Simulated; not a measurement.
# The substitutional impurity Cl_O in SiO2 (P3_221) at charge 0

Wanted: the geometry of Cl_O at charge 0 in SiO2 (P3_221), and the states that it brings. We take a cell of 72 host atoms with 1 O taken out and 1 Cl put in.

Method: plane-wave PAW DFT, PBEsol, HSE06 and PBE0; relaxation and single points of a defect supercell.

## Step 1: Starting point

The cell holds 72 atoms: 24 Si, 47 O and 1 Cl. Its edges and angles: a = 9.896 Å, b = 9.896 Å, c = 10.882 Å, α = 90.0°, β = 90.0°, γ = 120.0°. It derives from SiO2 (space group P3_221). Nearest the centre at fractional (0.294, 0.427, 0.441): Cl5 at 0.00 Å, Si11 at 1.62 Å, Si21 at 1.62 Å, O17 at 2.63 Å, O7 at 2.64 Å, O25 at 2.64 Å, O27 at 2.65 Å, O4 at 2.67 Å.

As a file:

```xyz
72
Lattice="9.8965 0.0000 0.0000 -4.9482 8.5706 0.0000 0.0000 0.0000 10.8825" Properties=species:S:1:pos:R:3 pbc="T T T"
Si   -1.1635    2.0152    1.8137
Si    1.3106    2.2701    0.0000
Si    2.3270    0.0000    3.6275
O    -1.0939    3.1405    2.9817
Cl    0.7926    3.6624    4.7954
O     0.3013    1.7677    1.1679
O     1.3802    1.1448    4.2733
O     2.7754    2.5176    0.6458
O     3.2668    0.6229    2.4595
Si   -1.1635    2.0152    7.2550
Si    1.3106    2.2701    5.4412
Si    2.3270    0.0000    9.0687
O    -1.0939    3.1405    8.4229
O     0.7926    3.6624   10.2367
O     0.3013    1.7677    6.6092
O     1.3802    1.1448    9.7145
O     2.7754    2.5176    6.0870
O     3.2668    0.6229    7.9008
Si   -3.6376    6.3005    1.8137
Si   -1.1635    6.5554    0.0000
Si   -0.1471    4.2853    3.6275
O    -3.5680    7.4258    2.9817
O    -1.6815    7.9477    4.7954
O    -2.1728    6.0530    1.1679
O    -1.0939    5.4301    4.2733
O     0.3013    6.8029    0.6458
O     0.7926    4.9082    2.4595
Si   -3.6376    6.3005    7.2550
Si   -1.1635    6.5554    5.4412
Si   -0.1471    4.2853    9.0687
O    -3.5680    7.4258    8.4229
O    -1.6815    7.9477   10.2367
O    -2.1728    6.0530    6.6092
O    -1.0939    5.4301    9.7145
O     0.3013    6.8029    6.0870
O     0.7926    4.9082    7.9008
Si    3.7848    2.0152    1.8137
Si    6.2589    2.2701    0.0000
Si    7.2752    0.0000    3.6275
O     3.8543    3.1405    2.9817
O     5.7409    3.6624    4.7954
O     5.2495    1.7677    1.1679
O     6.3284    1.1448    4.2733
O     7.7236    2.5176    0.6458
O     8.2150    0.6229    2.4595
Si    3.7848    2.0152    7.2550
Si    6.2589    2.2701    5.4412
Si    7.2752    0.0000    9.0687
O     3.8543    3.1405    8.4229
O     5.7409    3.6624   10.2367
O     5.2495    1.7677    6.6092
O     6.3284    1.1448    9.7145
O     7.7236    2.5176    6.0870
O     8.2150    0.6229    7.9008
Si    1.3106    6.3005    1.8137
Si    3.7848    6.5554    0.0000
Si    4.8011    4.2853    3.6275
O     1.3802    7.4258    2.9817
O     3.2668    7.9477    4.7954
O     2.7754    6.0530    1.1679
O     3.8543    5.4301    4.2733
O     5.2495    6.8029    0.6458
O     5.7409    4.9082    2.4595
Si    1.3106    6.3005    7.2550
Si    3.7848    6.5554    5.4412
Si    4.8011    4.2853    9.0687
O     1.3802    7.4258    8.4229
O     3.2668    7.9477   10.2367
O     2.7754    6.0530    6.6092
O     3.8543    5.4301    9.7145
O     5.2495    6.8029    6.0870
O     5.7409    4.9082    7.9008
```

The host's dielectric constants go in as inputs: (2.49, 2.49, 2.52) for the electrons alone, (4.63, 4.63, 4.85) with the ions, from a response run on this crystal (DFPT, PBEsol) at that run's own cell.

The cell's shortest repeat is 9.9 Å.

The run is spin-polarised, with the moment locked to 1 μB.

## Step 2: Relaxing the atoms, PBEsol

Each atom starts 0.05 Å or so off its site in a random direction. Forces are taken at one point at (¼, ¼, ¼). The electron count is odd, so at least one spin is unpaired; this run locks the moment at 1 μB.

The input, q0_M1.relax/input.yaml:

```yaml
crystal:
  lattice:
    - [4.94823701, 0.0, 0.0]
    - [-2.4741185, 4.28529895, 0.0]
    - [0.0, 0.0, 5.44124108]
  atoms:
    - { symbol: Si, position: [0.0, 0.470263, 0.333333] }
    - { symbol: Si, position: [0.529737, 0.529737, 0.0] }
    - { symbol: Si, position: [0.470263, 0.0, 0.666667] }
    - { symbol: O, position: [0.145358, 0.732865, 0.547981] }
    - { symbol: O, position: [0.587508, 0.854642, 0.881314] }
    - { symbol: O, position: [0.267135, 0.412492, 0.214648] }
    - { symbol: O, position: [0.412492, 0.267135, 0.785352] }
    - { symbol: O, position: [0.854642, 0.587508, 0.118686] }
    - { symbol: O, position: [0.732865, 0.145358, 0.452019] }
  supercell: [2, 2, 2]
  defects: [{ substitution: { at: 4, symbol: Cl } }]
basis:
  ecutwfc: 420
  xc_grid: 2
hamiltonian:
  xc: pbesol
  pseudopotentials: { kind: paw, paw: { folder: soft_1 }, xc_functional: pbe }
kpoints:
  mp_grid: { grid: [1, 1, 1], shift: [0.25, 0.25, 0.25] }
magnetization:
  spin_polarized: true
  initial_magnetization: 1
  spin_locking: { lock_magnetization: hard }
scf:
  occupations: { method: fixed }
  max_iter: 100
output:
  forces: true
  charged_corrections:
    epsilon: [2.49, 2.49, 2.52]
    static_epsilon: [4.63, 4.63, 4.85]
    defect_position: [0.293754, 0.427321, 0.440657]
relax:
  f_tol: 0.02
  max_steps: 60
  random_displacement: { amplitude: 0.05, seed: 6290 }
checkpoint:
  write: "../q0_M1.relax.run"
  compress: false
  write_wavefunctions: true
  write_every: 100000
```

Launch:

```bash
> dft run input.yaml --threads 8 --pin off --max-ram 18841MiB --backend cpu --events-out ev --progress --plain --runs-dir out
```

Numbers of over 12 decimals in the logs are rounded to 6 here.

What it wrote:

```text
[... repeated set-up lines and file paths are left out, and long positions are rounded to six places ...]
Engine: dft, aarch64-unknown-linux-gnu
Pseudopotentials: kind: paw
Pseudopotential: Si, paw, valence charge 4, recommended cutoff 420 eV (normal), soft_1/Si.paw
Pseudopotential: O, paw, valence charge 6, recommended cutoff 420 eV (normal), soft_1/O.paw
Pseudopotential: Cl, paw, valence charge 7, recommended cutoff 420 eV (normal), soft_1/Cl.paw
Functional definition: PBEsol
  exchange = pbesol_x
  correlation = pbesol_c
Crystal: 72 atoms, lattice volume = 923.038 Å³
Basis set: ecut = 420 eV, 18049 PW (Γ), exchange–correlation on 144×144×150 points (8 copies of the dense FFT grid, shifted against one another)
Bands: 265, of which v1, the nominal top of the filled ones, is band 193 counted from 1 (192 counted from 0)
Symmetry: 1 space group operations
k-points: 1
Non-local potential: Si, projectors of the file, l = 0: 2, l = 1: 2, l = 2: 1
Non-local potential: O, projectors of the file, l = 0: 2, l = 1: 2, l = 2: 1
Non-local potential: Cl, projectors of the file, l = 0: 2, l = 1: 2, l = 2: 1
PAW form: soft (Blöchl's): semilocal exchange-correlation on the pseudo side does not see the compensation charge
PAW frozen core: Si, regenerated for the run's functional, and the local potential with it (the file was generated under x = pbe(κ = 0.804, μ = 0.219515), c = pbe(β = 0.066725))
PAW frozen core: O, regenerated for the run's functional, and the local potential with it (the file was generated under x = pbe(κ = 0.804, μ = 0.219515), c = pbe(β = 0.066725))
PAW frozen core: Cl, regenerated for the run's functional, and the local potential with it (the file was generated under x = pbe(κ = 0.804, μ = 0.219515), c = pbe(β = 0.066725))
PAW one-centre angular grid: Si, 110 points (default); XC on 64 Gauss nodes
PAW one-centre angular grid: O, 110 points (default); XC on 64 Gauss nodes
PAW one-centre angular grid: Cl, 110 points (default); XC on 64 Gauss nodes
Initial density: superposition of atomic densities (chi_scale 0.1, normalization cell, long waves kept (reshape's long-wave potential 0.22 eV rms))
Starting moments: Σ|m| = 1 μB on 72 of 72 sites
Initial wavefunctions: pseudopotential atomic-orbital guess
Functional: x = pbesol(κ = 0.804, μ = 0.123457), c = pbesol(β = 0.046)
SCF iter   1: F=—  HF=-42437.749791 eV  |F-HF|=—  |Δ(HF+E_count)|=         —  Δρ=6.11e-2 (↑6.04e-2 ↓6.11e-2)  dr2=1.23e2  dr2_m=1.50e-1  M=1.000 μB ∫|m|=1.039 μB  β_m=0.30  ethr=3.10e-3  ⟨swp⟩=7.5  Hψ=2061  notcnv=0  defer=138
preconditioner: auto → Resta (q_TF=auto, 2.358 Å⁻¹)  ε∞=3.2  [insulator: Δε(μ)=0.075 eV  Ē_g=14.061 eV  n_scr=212 (ndim 8)  ℏωp=20.8 eV  f_vac=0.004  ε∞_Penn≈3.2]
spin=Collinear: Resta preconditioning applied to the charge; magnetization (m = ρ↑ − ρ↓) channel mixes plain (no charge-response kernel on spin).
SCF iter   2: F=—  HF=-42409.932703 eV  |F-HF|=—  |Δ(HF+E_count)|=    2.78e1  Δρ=2.93e-2 (↑2.91e-2 ↓2.93e-2)  dr2=2.93e1  dr2_m=7.66e-2  M=1.000 μB ∫|m|=1.033 μB  β_m=0.42  ethr=3.10e-3  ⟨swp⟩=3.0  Hψ=946  notcnv=0  defer=140
SCF iter   3: F=—  HF=-42403.157376 eV  |F-HF|=—  |Δ(HF+E_count)|=    6.78e0  Δρ=1.23e-2 (↑1.23e-2 ↓1.20e-2)  dr2=2.84e0  dr2_m=1.42e-2  M=1.000 μB ∫|m|=1.177 μB  β_m=0.67  ethr=3.10e-3  ⟨swp⟩=3.0  Hψ=848  notcnv=0  defer=140
SCF iter   4: F=—  HF=-42402.995119 eV  |F-HF|=—  |Δ(HF+E_count)|=   1.62e-1  Δρ=1.37e-3 (↑1.27e-3 ↓1.37e-3)  dr2=5.55e-2  dr2_m=1.21e-3  M=1.000 μB ∫|m|=1.120 μB  β_m=0.81  ethr=7.38e-4  ⟨swp⟩=4.0  Hψ=1022  notcnv=0  defer=141
SCF iter   5: F=—  HF=-42403.050381 eV  |F-HF|=—  |Δ(HF+E_count)|=   5.53e-2  Δρ=6.43e-4 (↑6.14e-4 ↓6.43e-4)  dr2=1.15e-2  dr2_m=1.12e-4  M=1.000 μB ∫|m|=1.065 μB  β_m=0.84  ethr=1.44e-5  ⟨swp⟩=4.0  Hψ=829  notcnv=0  defer=141
SCF iter   6: F=—  HF=-42403.058887 eV  |F-HF|=—  |Δ(HF+E_count)|=   8.51e-3  Δρ=3.89e-4 (↑3.86e-4 ↓3.89e-4)  dr2=3.89e-3  dr2_m=1.61e-5  M=1.000 μB ∫|m|=1.055 μB  β_m=0.75  ethr=2.98e-6  ⟨swp⟩=3.0  Hψ=795  notcnv=0  defer=141
SCF iter   7: F=—  HF=-42403.058502 eV  |F-HF|=—  |Δ(HF+E_count)|=   3.85e-4  Δρ=7.63e-5 (↑7.63e-5 ↓6.98e-5)  dr2=1.74e-4  dr2_m=3.14e-6  M=1.000 μB ∫|m|=1.054 μB  β_m=0.86  ethr=1.01e-6  ⟨swp⟩=2.0  Hψ=769  notcnv=0  defer=141
SCF iter   8: F=—  HF=-42403.058794 eV  |F-HF|=—  |Δ(HF+E_count)|=   2.92e-4  Δρ=3.63e-5 (↑3.63e-5 ↓3.60e-5)  dr2=3.61e-5  dr2_m=1.31e-7  M=1.000 μB ∫|m|=1.054 μB  β_m=0.77  ethr=4.53e-8  ⟨swp⟩=2.5  Hψ=790  notcnv=0  defer=141
SCF iter   9: F=—  HF=-42403.058810 eV  |F-HF|=—  |Δ(HF+E_count)|=   1.62e-5  Δρ=1.02e-5 (↑1.01e-5 ↓1.02e-5)  dr2=2.91e-6  dr2_m=4.45e-8  M=1.000 μB ∫|m|=1.054 μB  β_m=0.75  ethr=2.60e-9  ⟨swp⟩=5.0  Hψ=1694  notcnv=0
SCF iter  10: F=-42403.058814 eV  HF=-42403.058813 eV  |F-HF|=4.24e-7  |Δ(HF+E_count)|=   3.07e-6  Δρ=2.41e-6 (↑2.41e-6 ↓2.14e-6)  dr2=1.94e-7  dr2_m=4.54e-9  M=1.000 μB ∫|m|=1.054 μB  ethr=7.57e-10  ⟨swp⟩=3.5  Hψ=1213  notcnv=0
SCF 1 converged in 10 iterations: F = -42403.058814 eV  dr2 = 1.94e-7
  greatest PAW one-centre occupation: 0.926 electrons in one spin orbital (limit 2), on the Cl atom at site 4 (counted from 0), in its partial waves of l = 0
relax step   1: F+E_penalty+E_count = -42403.05881378 eV  Δ(F+E_penalty+E_count) = +0.000e0 eV  max|allowed force component| = 1.613e1 eV/Å  Δτ_max = 0.0000 Å  (10 SCF iters, dr2 threshold 1.00e-5 eV, accepted)
[... the SCF cycles and remarks between the steps are left out from here to the last step ...]
relax step   2: F+E_penalty+E_count = -42410.74501158 eV  Δ(F+E_penalty+E_count) = -7.686e0 eV  max|allowed force component| = 7.051e0 eV/Å  Δτ_max = 0.1970 Å  (10 SCF iters, dr2 threshold 1.00e-4 eV, accepted)
relax step   3: F+E_penalty+E_count = -42413.91655531 eV  Δ(F+E_penalty+E_count) = -3.172e0 eV  max|allowed force component| = 1.366e0 eV/Å  Δτ_max = 0.1948 Å  (6 SCF iters, dr2 threshold 1.00e-4 eV, accepted)
relax step   4: F+E_penalty+E_count = -42414.55500146 eV  Δ(F+E_penalty+E_count) = -6.384e-1 eV  max|allowed force component| = 7.380e-1 eV/Å  Δτ_max = 0.2000 Å  (7 SCF iters, dr2 threshold 1.00e-4 eV, accepted)
relax step   5: F+E_penalty+E_count = -42414.77886819 eV  Δ(F+E_penalty+E_count) = -2.239e-1 eV  max|allowed force component| = 4.990e-1 eV/Å  Δτ_max = 0.2000 Å  (7 SCF iters, dr2 threshold 3.40e-5 eV, accepted)
relax step   6: F+E_penalty+E_count = -42414.85135043 eV  Δ(F+E_penalty+E_count) = -7.248e-2 eV  max|allowed force component| = 4.128e-1 eV/Å  Δτ_max = 0.0787 Å  (6 SCF iters, dr2 threshold 7.27e-5 eV, accepted)
[...]
relax step  10: F+E_penalty+E_count = -42415.36511532 eV  Δ(F+E_penalty+E_count) = -1.315e-1 eV  max|allowed force component| = 7.080e-1 eV/Å  Δτ_max = 0.2000 Å  (6 SCF iters, dr2 threshold 1.00e-4 eV, accepted)
relax step  11: F+E_penalty+E_count = -42415.36008996 eV  Δ(F+E_penalty+E_count) = +5.025e-3 eV  max|allowed force component| = 9.771e-1 eV/Å  Δτ_max = 0.1410 Å  (6 SCF iters, dr2 threshold 1.00e-4 eV, rejected (line search))
relax step  12: F+E_penalty+E_count = -42415.42233636 eV  Δ(F+E_penalty+E_count) = -5.722e-2 eV  max|allowed force component| = 3.473e-1 eV/Å  Δτ_max = 0.0705 Å  (9 SCF iters, accepted)
relax step  13: F+E_penalty+E_count = -42415.44452158 eV  Δ(F+E_penalty+E_count) = -2.219e-2 eV  max|allowed force component| = 2.169e-1 eV/Å  Δτ_max = 0.0976 Å  (6 SCF iters, dr2 threshold 2.90e-5 eV, accepted)
relax step  14: F+E_penalty+E_count = -42415.44148481 eV  Δ(F+E_penalty+E_count) = +3.037e-3 eV  max|allowed force component| = 2.787e-1 eV/Å  Δτ_max = 0.1500 Å  (7 SCF iters, dr2 threshold 1.13e-5 eV, rejected (line search))
relax step  15: F+E_penalty+E_count = -42415.46159241 eV  Δ(F+E_penalty+E_count) = -1.707e-2 eV  max|allowed force component| = 5.466e-2 eV/Å  Δτ_max = 0.0724 Å  (9 SCF iters, accepted)
relax step  16: F+E_penalty+E_count = -42415.46280012 eV  Δ(F+E_penalty+E_count) = -1.208e-3 eV  max|allowed force component| = 3.873e-2 eV/Å  Δτ_max = 0.0182 Å  (7 SCF iters, accepted)
relax step  17: F+E_penalty+E_count = -42415.46256624 eV  Δ(F+E_penalty+E_count) = +2.339e-4 eV  max|allowed force component| = 5.821e-2 eV/Å  Δτ_max = 0.0277 Å  (7 SCF iters, rejected (line search))
SCF iter   1: F=—  HF=-42415.465302 eV  |F-HF|=—  |Δ(HF+E_count)|=         —  Δρ=2.80e-4 (↑2.67e-4 ↓2.80e-4)  dr2=1.89e-3  dr2_m=4.95e-5  M=1.000 μB ∫|m|=1.040 μB  β_m=0.30  ethr=4.81e-6  ⟨swp⟩=6.0  Hψ=1250  notcnv=0  defer=141
SCF iter   2: F=—  HF=-42415.465005 eV  |F-HF|=—  |Δ(HF+E_count)|=   2.97e-4  Δρ=1.98e-4 (↑1.90e-4 ↓1.98e-4)  dr2=9.29e-4  dr2_m=2.60e-5  M=1.000 μB ∫|m|=1.040 μB  β_m=0.65  ethr=4.91e-7  ⟨swp⟩=1.5  Hψ=547  notcnv=0  defer=141
SCF iter   3: F=—  HF=-42415.464771 eV  |F-HF|=—  |Δ(HF+E_count)|=   2.34e-4  Δρ=3.71e-5 (↑3.65e-5 ↓3.71e-5)  dr2=3.25e-5  dr2_m=3.59e-7  M=1.000 μB ∫|m|=1.040 μB  β_m=0.64  ethr=2.41e-7  ⟨swp⟩=2.5  Hψ=689  notcnv=0  defer=141
SCF iter   4: F=—  HF=-42415.463784 eV  |F-HF|=—  |Δ(HF+E_count)|=   9.86e-4  Δρ=1.40e-5 (↑1.40e-5 ↓1.40e-5)  dr2=4.85e-6  dr2_m=1.02e-7  M=1.000 μB ∫|m|=1.040 μB  β_m=0.69  ethr=8.44e-9  ⟨swp⟩=2.0  Hψ=767  notcnv=0  defer=136
SCF iter   5: F=—  HF=-42415.463785 eV  |F-HF|=—  |Δ(HF+E_count)|=   4.63e-7  Δρ=4.69e-6 (↑4.69e-6 ↓4.36e-6)  dr2=6.79e-7  dr2_m=1.28e-8  M=1.000 μB ∫|m|=1.040 μB  β_m=0.71  ethr=1.26e-9  ⟨swp⟩=2.5  Hψ=686  notcnv=0  defer=136
SCF iter   6: F=—  HF=-42415.463785 eV  |F-HF|=—  |Δ(HF+E_count)|=   2.09e-7  Δρ=1.90e-6 (↑1.86e-6 ↓1.90e-6)  dr2=1.21e-7  dr2_m=8.91e-10  M=1.000 μB ∫|m|=1.040 μB  β_m=0.78  ethr=2.60e-11  ⟨swp⟩=5.0  Hψ=1794  notcnv=0
SCF iter   7: F=-42415.463785 eV  HF=-42415.463785 eV  |F-HF|=9.63e-9  |Δ(HF+E_count)|=   3.36e-8  Δρ=1.00e-6 (↑1.00e-6 ↓9.59e-7)  dr2=2.94e-8  dr2_m=8.05e-11  M=1.000 μB ∫|m|=1.040 μB  ethr=2.60e-11  ⟨swp⟩=4.0  Hψ=1599  notcnv=0
SCF 18 converged in 7 iterations: F = -42415.463785 eV  dr2 = 2.94e-8
relax step  18: F+E_penalty+E_count = -42415.46378500 eV  Δ(F+E_penalty+E_count) = -9.849e-4 eV  max|allowed force component| = 1.761e-2 eV/Å  Δτ_max = 0.0134 Å  (7 SCF iters, accepted)
NSCF: frozen V_eff on 1 k-points
the band table was solved once a step of the walk had ended and its energy, with any forces and stress, was formed, with the checks that follow a solve (2876 applications of the Hamiltonian). They found nothing against the state; [...]
SCF converged after 7 iterations
Stability checked in part: among states of this total moment the steps that led to this state did not find it unstable. No probe was made; neither looks for a lower state of another moment (fixed_total_moment; see scf.lower_state_search)
Magnetization: 1.0000 μB (193.0000 up, 192.0000 down)
Absolute magnetization: 1.0408 μB (∫|ρ↑−ρ↓|, with the PAW one-centre terms)
Spin contamination: 0.0018 ħ² per cell (⟨S²⟩ above its minimum at these occupations)
Per-site moments (μB) at R_I (Å): [(5.047564139788313e-5, 0.666454), (2.5540684822276052e-5, 0.668447), (0.00334699, 0.666622), [... 69 left out ...]
Free energy (F): -42415.463785 eV
Harris-Foulkes:  -42415.463785 eV  (|F-HF|=9.63e-9)
Internal energy: -42415.463785 eV  (E = F + TS)
E sigma→0 (E₀):  -42415.463785 eV
Fermi energy:    6.049659 (↑ 6.049659, ↓ 2.458623) eV
--- Per-component energies (eV) ---
  E_band       = -1659.059618
  E_kinetic    = 9276.837213
  E_local      = -23152.682063  (includes V_loc(G=0)·N_el)
  E_nonlocal   = 3039.986947
  E_hartree    = 8440.564202
  E_xc         = -4796.450341
  E_vxc        = -5560.066024  (∫ρ·V_xc dr)
  E_paw        = -20018.352265  (= ΣΔE_a)
  E_vpaw       = -2144.302296  (= ΣTr[D̂ρ^β])
  E_aug_tail   = 0.039281  (compensation charges beyond the density's cutoff)
  E_ewald      = -15207.901179
  E_core_change = 2.494421  (= ΣΔE_core)
  E_smearing   = -0.000000  (= −TS)
  E_closure    = 0.000000  (closes the sum)
  Σ components = -42415.463785   (vs F -42415.463785, Δ=0.00e0)
--- Forces (eV/Å), atoms counted from 1 ---
  atom   1  Si    -0.00238013     0.00447395     0.00106436
  atom   2  Si     0.00296487    -0.00222368    -0.00614323
  [... 1 atom left out ...]
  atom   4  O     -0.00236212    -0.00587640    -0.00119771
  atom   5  Cl     0.01761335     0.00074423     0.00671362
  [... 1 atom left out ...]
  atom   7  O     -0.00446053     0.00158016    -0.00208231
  [... 3 atoms left out ...]
  atom  11  Si     0.00477971    -0.01561188     0.01163636
  [... 3 atoms left out ...]
  atom  15  O      0.00778555    -0.00023027    -0.00651056
  [... 1 atom left out ...]
  atom  17  O     -0.00419447     0.01145254    -0.00942872
  [... 3 atoms left out ...]
  atom  21  Si    -0.00525850    -0.00046719    -0.01510672
  [... 3 atoms left out ...]
  atom  25  O     -0.00081739     0.00120411     0.00753702
  [... 1 atom left out ...]
  atom  27  O     -0.01370739    -0.00503987     0.00704456
  [... 8 atoms left out ...]
  atom  36  O      0.00237720    -0.00352621    -0.00273346
  [... 36 atoms left out ...]
  max |Σ_I F_I| component: 2.50e-5 eV/Å
--- Band table (eV) ---
  k-point 0 ↑: bands = ["-16.7219", "-16.5940", "-16.5374", "-16.4899", [... 257 left out ...] "14.0393", "14.0953", "14.1161", "14.1617"]
  k-point 0 ↓: bands = ["-16.7202", "-16.5919", "-16.5356", "-16.4878", [... 257 left out ...] "14.0519", "14.1097", "14.1283", "14.1854"]
--- Relaxed structure (18 steps of the walk, 15 accepted, 0 SCFs on fresh bases) ---
  F+E_penalty+E_count = -42415.46378500 eV   max|allowed force component| = 1.761e-2 eV/Å
  atoms:
    - { symbol: Si, position: [-0.000236, 0.233566, 0.167689] }
    - { symbol: Si, position: [0.269884, 0.272491, 0.001253] }
    [... 1 atom left out ...]
    - { symbol: O, position: [0.075774, 0.362279, 0.278755] }
    - { symbol: Cl, position: [0.408293, 0.505849, 0.395974] }
    [... 1 atom left out ...]
    - { symbol: O, position: [0.188696, 0.120529, 0.401649] }
    [... 3 atoms left out ...]
    - { symbol: Si, position: [0.241350, 0.246769, 0.515291] }
    [... 3 atoms left out ...]
    - { symbol: O, position: [0.120453, 0.169521, 0.632938] }
    [... 1 atom left out ...]
    - { symbol: O, position: [0.415157, 0.280744, 0.560252] }
    [... 3 atoms left out ...]
    - { symbol: Si, position: [0.232758, 0.522832, 0.311105] }
    [... 3 atoms left out ...]
    - { symbol: O, position: [0.192510, 0.630934, 0.396214] }
    [... 1 atom left out ...]
    - { symbol: O, position: [0.326050, 0.600033, 0.185433] }
    [... 8 atoms left out ...]
    - { symbol: O, position: [0.361526, 0.564702, 0.720408] }
    [... 36 atoms left out ...]
```

Wall time 3.8 min (8 threads of Arm Neoverse V1, shared host); peak memory 2.8 GiB.

(Part 1 of 3 ends here.)

[Logs are printed without paths, hosts, clocks, repeated set-up lines and the standing remarks that a program may print on its own settings, such as how far it seeks lower states.]

[Hosts, paths, dates, database ids (printed as entryN), source tags and the programs' standing remarks are cut or masked in the printed files.]

[A defect's name tells the site on which it was built; relaxed atoms can leave that site.]

[For some hosts the program warned that the k-mesh of the response run may be too coarse for force constants and the static dielectric constant; such warnings are not shown here.]
